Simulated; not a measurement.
# AlRu (Pm-3m): stress along the axis against strain, fitted and tested on a withheld row

System: AlRu (Pm-3m), 1 Al and 1 Ru in the cell. From the study “AlRu (Pm-3m): modes against uniaxial strain along [001]”.

Method: DFT LDA, scalar-relativistic, plane waves, PAW; PAW set soft_1. Settings shared by all rows: cutoff 420 eV. The runs are without spin polarisation, although the cell has an odd electron count. The PAW files were made for PBE; the program adapts parts of them to the functional of the run, but their partial waves stay those of PBE, an approximation that was not tested in this session. Only the zone centre was solved, so an instability at another wavevector cannot show here.

Stress is positive in compression; energies are extrapolated to zero smearing, and E0 is that at rest; the edges not held and the atoms are relaxed in each cell; all runs use 16×16×16 k points and Methfessel-Paxton smearing of 0.2 eV.

Results; the value marked ? is withheld:

| strain (%) | stress along the axis (GPa) |
| --- | --- |
| -4 | 11.08 |
| -3 | 8.01 |
| -2 | 5.17 |
| -1 | 2.51 |
| 0 | 0.00 |
| 1 | -2.38 |
| 2 | ? |
| 3 | -6.72 |
| 4 | -8.71 |

**Question.** Choose a law, fit it, and give the withheld stress along the axis (strain = 2 %).

**Law.** Hooke's law makes the stress proportional to the strain at first, and higher-order elasticity bends the line, so a cubic is fitted; stress is positive in compression. In symbols, σ = c0 + c1 x + c2 x² + c3 x³, x in %, with stress along the axis in GPa.

**Fit.** Least squares on 8 rows gives c0 = -0.01095, c1 = -2.4342, c2 = 0.074279 and c3 = -0.0024469.

| strain (%) | computed | fit | computed − fit |
| --- | --- | --- | --- |
| -4 | 11.08 | 11.071 | 0.009 |
| -3 | 8.01 | 8.026 | -0.016 |
| -2 | 5.17 | 5.174 | -0.004 |
| -1 | 2.51 | 2.500 | 0.010 |
| 0 | 0.00 | -0.011 | 0.011 |
| 1 | -2.38 | -2.373 | -0.007 |
| 3 | -6.72 | -6.711 | -0.009 |
| 4 | -8.71 | -8.716 | 0.006 |

The slope at zero strain gives a Young’s modulus of −100 c1 = 243 GPa along [001].

**Prediction.** At strain = 2 % the law predicts -4.602 GPa. The computed value is -4.61 GPa, 0.008 below the prediction (0.2 % of it). The row lies between fitted rows, so this is an interpolation. The miss is about equal to the rms residual of the fit, 0.010.

Measured cost of this study's runs, whether or not they are used above (LDA, AlRu, 2 atoms, cutoff 420 eV), all on 4 threads of Arm Neoverse V1, shared host:

| run | k-mesh | runs | wall time |
| --- | --- | --- | --- |
| cell relaxation | 6×6×6 | 1 | 1.1 s |
| cell relaxation | 14×14×14 | 1 | 2.3 s |
| cell relaxation | 16×16×16 | 9 | 2.8 to 12 s each |
| DFPT phonons | 16×16×16 | 9 | 8.8 to 26 s each |

[Hosts, paths, dates, database ids (printed as entryN), source tags and the programs' standing remarks are cut or masked in the printed files.]
